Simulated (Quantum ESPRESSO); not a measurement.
# MgO (Periclase): the gap against the share of exact exchange, part 3 of 3

Aim: the gap of MgO (Periclase) for a series of mixing parameters, and the slope.

Quantum ESPRESSO 7.5; DFT PBE, scalar-relativistic, plane waves, PseudoDojo norm-conserving pseudopotentials, table sr-pbe-0.4.1-standard (the session's first sound run).

So far. Step 6 (Hybrid run, α = 0.15): At α = 0.15 the gap is 6.199 eV, +496 meV from α = 0.1.

The database entry behind the starting cell differs from later determinations by our own check (about 0.1 % long), so it need not match the best structure at ambient conditions.

## (7) Hybrid run, α = 0.2

Level of this step: DFT PBE0-type hybrid, scalar-relativistic, plane waves, PseudoDojo norm-conserving pseudopotentials, table sr-pbe-0.4.1-standard (Quantum ESPRESSO).

Against step 6, at the same geometry, the exact exchange changes.

scf.in

```
&CONTROL
  calculation = 'scf'
  prefix      = 'x'
  outdir      = './tmp'
  pseudo_dir  = './pseudo'
  tprnfor     = .false.
  tstress     = .false.
/
&SYSTEM
  ibrav        = 0
  nat          = 2
  ntyp         = 2
  ecutwfc      = 84.0
  input_dft    = 'pbe0'
  occupations  = 'fixed'
  nbnd         = 10
  nqx1         = 4
  nqx2         = 4
  nqx3         = 4
  ecutfock     = 126
  exx_fraction = 0.2
/
&ELECTRONS
  conv_thr         = 1.0d-08
  mixing_beta      = 0.7
  electron_maxstep = 100
/
ATOMIC_SPECIES
 Mg     24.3050  Mg.upf
 O      15.9990  O.upf
CELL_PARAMETERS angstrom
     0.000000000    2.108500000    2.108500000
     2.108500000    0.000000000    2.108500000
     2.108500000    2.108500000    0.000000000
ATOMIC_POSITIONS crystal
 Mg     0.000000000   0.000000000   0.000000000
 O      0.500000000   0.500000000   0.500000000
K_POINTS automatic
 4 4 4 0 0 0
```

On the command line:

```bash
OMP_NUM_THREADS=1 mpirun -n 8 pw.x -nk 8 -in scf.in > scf.out
```

Output:

```text
[banner, memory and clock lines left out]
Program PWSCF v.7.5

     IMPORTANT: XC functional enforced from input :
     Exchange-correlation= PBE0
                           (   6   4   8   4   0   0   0)
     EXX-fraction              =        0.25
     Any further DFT definition will be discarded
     Please, verify this is what you really want

     EXX fraction changed:   0.20
     Message from routine setup :
     BEWARE: nonlinear core correction is not consistent with hybrid XC
[...]
estimated scf accuracy    <          3.3E-10 Ry

     convergence has been achieved in   1 iterations

     Using ACE for calculation of exact exchange
     ACE projected onto    10 (nbndproj) and applied to    10 (nbnd) bands

!!   total energy              =    -151.89045795 Ry
     Harris-Foulkes estimate   =    -151.89045795 Ry
     est. exchange err (dexx)  =          5.3E-09 Ry
     - averaged Fock potential =       8.82285260 Ry
     + Fock energy (ACE)       =      -4.41142899 Ry

     EXX self-consistency reached

     XML data file, charge density, pseudopotentials, collected wavefunctions
```

Wall time 13 s (8 MPI ranks of Arm Neoverse V2, shared host); peak memory 0.19 GiB; 1.7 min of CPU time.

At α = 0.2 the gap is 6.699 eV, +500 meV from α = 0.15.

## (8) Hybrid run, α = 0.25

Against step 7, at the same geometry, the exact exchange changes.

scf.in, as its differences from that of step 7:

```diff
@@ -20,3 +20,3 @@
   ecutfock     = 126
-  exx_fraction = 0.2
+  exx_fraction = 0.25
 /
```

Output:

```text
[banner, memory and clock lines left out]
Program PWSCF v.7.5

     IMPORTANT: XC functional enforced from input :
     Exchange-correlation= PBE0
                           (   6   4   8   4   0   0   0)
     EXX-fraction              =        0.25
     Any further DFT definition will be discarded
     Please, verify this is what you really want

     EXX fraction changed:   0.25
     Message from routine setup :
     BEWARE: nonlinear core correction is not consistent with hybrid XC
[...]
estimated scf accuracy    <          1.1E-11 Ry

     convergence has been achieved in   1 iterations

     Using ACE for calculation of exact exchange
     ACE projected onto    10 (nbndproj) and applied to    10 (nbnd) bands

!!   total energy              =    -151.83842617 Ry
     Harris-Foulkes estimate   =    -151.83842617 Ry
     est. exchange err (dexx)  =          2.3E-09 Ry
     - averaged Fock potential =      11.03205425 Ry
     + Fock energy (ACE)       =      -5.51602666 Ry

     EXX self-consistency reached

     XML data file, charge density, pseudopotentials, collected wavefunctions
```

Elapsed: 15 s, on 8 MPI ranks; peak memory 0.19 GiB.

At α = 0.25 the gap is 7.204 eV, +505 meV from α = 0.2.

## (9) Hybrid run, α = 0.3

The geometry of step 8 again, with the exact exchange changed.

scf.in, as its differences from that of step 8:

```diff
@@ -20,3 +20,3 @@
   ecutfock     = 126
-  exx_fraction = 0.25
+  exx_fraction = 0.3
 /
```

Output:

```text
[banner, memory and clock lines left out]
Program PWSCF v.7.5

     IMPORTANT: XC functional enforced from input :
     Exchange-correlation= PBE0
                           (   6   4   8   4   0   0   0)
     EXX-fraction              =        0.25
     Any further DFT definition will be discarded
     Please, verify this is what you really want

     EXX fraction changed:   0.30
     Message from routine setup :
     BEWARE: nonlinear core correction is not consistent with hybrid XC
[...]
estimated scf accuracy    <          2.8E-12 Ry

     convergence has been achieved in   1 iterations

     Using ACE for calculation of exact exchange
     ACE projected onto    10 (nbndproj) and applied to    10 (nbnd) bands

!!   total energy              =    -151.78664967 Ry
     Harris-Foulkes estimate   =    -151.78664967 Ry
     est. exchange err (dexx)  =          5.4E-09 Ry
     - averaged Fock potential =      13.24256011 Ry
     + Fock energy (ACE)       =      -6.62128061 Ry

     EXX self-consistency reached

     XML data file, charge density, pseudopotentials, collected wavefunctions
```

It took 15 s on 8 MPI ranks; peak memory 0.19 GiB; 2 min of CPU time.

At α = 0.3 the gap is 7.712 eV, +508 meV from α = 0.25.

## (10) Hybrid run, α = 0.35

Against step 9, at the same geometry, the exact exchange changes.

scf.in, as its differences from that of step 9:

```diff
@@ -20,3 +20,3 @@
   ecutfock     = 126
-  exx_fraction = 0.3
+  exx_fraction = 0.35
 /
```

Output:

```text
[banner, memory and clock lines left out]
Program PWSCF v.7.5

     IMPORTANT: XC functional enforced from input :
     Exchange-correlation= PBE0
                           (   6   4   8   4   0   0   0)
     EXX-fraction              =        0.25
     Any further DFT definition will be discarded
     Please, verify this is what you really want

     EXX fraction changed:   0.35
     Message from routine setup :
     BEWARE: nonlinear core correction is not consistent with hybrid XC
[...]
estimated scf accuracy    <          2.8E-10 Ry

     convergence has been achieved in   1 iterations

     Using ACE for calculation of exact exchange
     ACE projected onto    10 (nbndproj) and applied to    10 (nbnd) bands

!!   total energy              =    -151.73512274 Ry
     Harris-Foulkes estimate   =    -151.73512274 Ry
     est. exchange err (dexx)  =          4.5E-09 Ry
     - averaged Fock potential =      15.45432848 Ry
     + Fock energy (ACE)       =      -7.72716026 Ry

     EXX self-consistency reached

     XML data file, charge density, pseudopotentials, collected wavefunctions
```

It took 17 s on 8 MPI ranks; peak memory 0.19 GiB.

At α = 0.35 the gap is 8.224 eV, +512 meV from α = 0.3.

## (11) Hybrid run, α = 0.4

The geometry of step 10 again, with the exact exchange changed.

scf.in, as its differences from that of step 10:

```diff
@@ -20,3 +20,3 @@
   ecutfock     = 126
-  exx_fraction = 0.35
+  exx_fraction = 0.4
 /
```

Output:

```text
[banner, memory and clock lines left out]
Program PWSCF v.7.5

     IMPORTANT: XC functional enforced from input :
     Exchange-correlation= PBE0
                           (   6   4   8   4   0   0   0)
     EXX-fraction              =        0.25
     Any further DFT definition will be discarded
     Please, verify this is what you really want

     EXX fraction changed:   0.40
     Message from routine setup :
     BEWARE: nonlinear core correction is not consistent with hybrid XC
[...]
estimated scf accuracy    <          4.2E-10 Ry

     convergence has been achieved in   1 iterations

     Using ACE for calculation of exact exchange
     ACE projected onto    10 (nbndproj) and applied to    10 (nbnd) bands

!!   total energy              =    -151.68383994 Ry
     Harris-Foulkes estimate   =    -151.68383994 Ry
     est. exchange err (dexx)  =          2.8E-09 Ry
     - averaged Fock potential =      17.66731901 Ry
     + Fock energy (ACE)       =      -8.83366531 Ry

     EXX self-consistency reached

     XML data file, charge density, pseudopotentials, collected wavefunctions
```

The job ended after 17 s (8 MPI ranks; peak memory 0.19 GiB).

At α = 0.4 the gap is 8.740 eV, +516 meV from α = 0.35.

## (12) Hybrid run, α = 0.45

The geometry of step 11 again, with the exact exchange changed.

scf.in, as its differences from that of step 11:

```diff
@@ -20,3 +20,3 @@
   ecutfock     = 126
-  exx_fraction = 0.4
+  exx_fraction = 0.45
 /
```

Output:

```text
[banner, memory and clock lines left out]
Program PWSCF v.7.5

     IMPORTANT: XC functional enforced from input :
     Exchange-correlation= PBE0
                           (   6   4   8   4   0   0   0)
     EXX-fraction              =        0.25
     Any further DFT definition will be discarded
     Please, verify this is what you really want

     EXX fraction changed:   0.45
     Message from routine setup :
     BEWARE: nonlinear core correction is not consistent with hybrid XC
[...]
estimated scf accuracy    <          9.5E-10 Ry

     convergence has been achieved in   1 iterations

     Using ACE for calculation of exact exchange
     ACE projected onto    10 (nbndproj) and applied to    10 (nbnd) bands

!!   total energy              =    -151.63279602 Ry
     Harris-Foulkes estimate   =    -151.63279602 Ry
     est. exchange err (dexx)  =          5.9E-09 Ry
     - averaged Fock potential =      19.88149309 Ry
     + Fock energy (ACE)       =      -9.94075630 Ry

     EXX self-consistency reached

     XML data file, charge density, pseudopotentials, collected wavefunctions
```

It took 17 s on 8 MPI ranks; peak memory 0.19 GiB.

At α = 0.45 the gap is 9.259 eV, +519 meV from α = 0.4.

## (13) What came out

```json
{"α = 0.01": "gap 4.823 eV", "α = 0.05": "gap 5.212 eV", "α = 0.1": "gap 5.703 eV", "α = 0.15": "gap 6.199 eV", "α = 0.2": "gap 6.699 eV", "α = 0.25": "gap 7.204 eV", "α = 0.3": "gap 7.712 eV", "α = 0.35": "gap 8.224 eV", "α = 0.4": "gap 8.740 eV", "α = 0.45": "gap 9.259 eV"}
```

The gap grows almost linearly with the share α of exact exchange: E_g = 4.70 eV + 10.08 eV · α, with a largest miss of 23 meV. The exchange is unscreened, so its long-range part is mixed in too and converges slowly with the mesh. The gap is read on the 4×4×4 mesh, with exchange summed on 4×4×4 points; an extremum off the mesh would lower it, and a coarse exchange sum shifts gap and slope. Total energies of these runs are not comparable with the semilocal one. The pseudopotentials and their core corrections were made with PBE.

[Launcher and loader lines and one remark on files are left out of these logs.]

[Logs are printed without paths, hosts, clocks, repeated set-up lines and the standing remarks that a program may print on its own settings, such as how far it seeks lower states.]

[Hosts, paths, dates, database ids (printed as entryN), source tags and the programs' standing remarks are cut or masked in the printed files.]
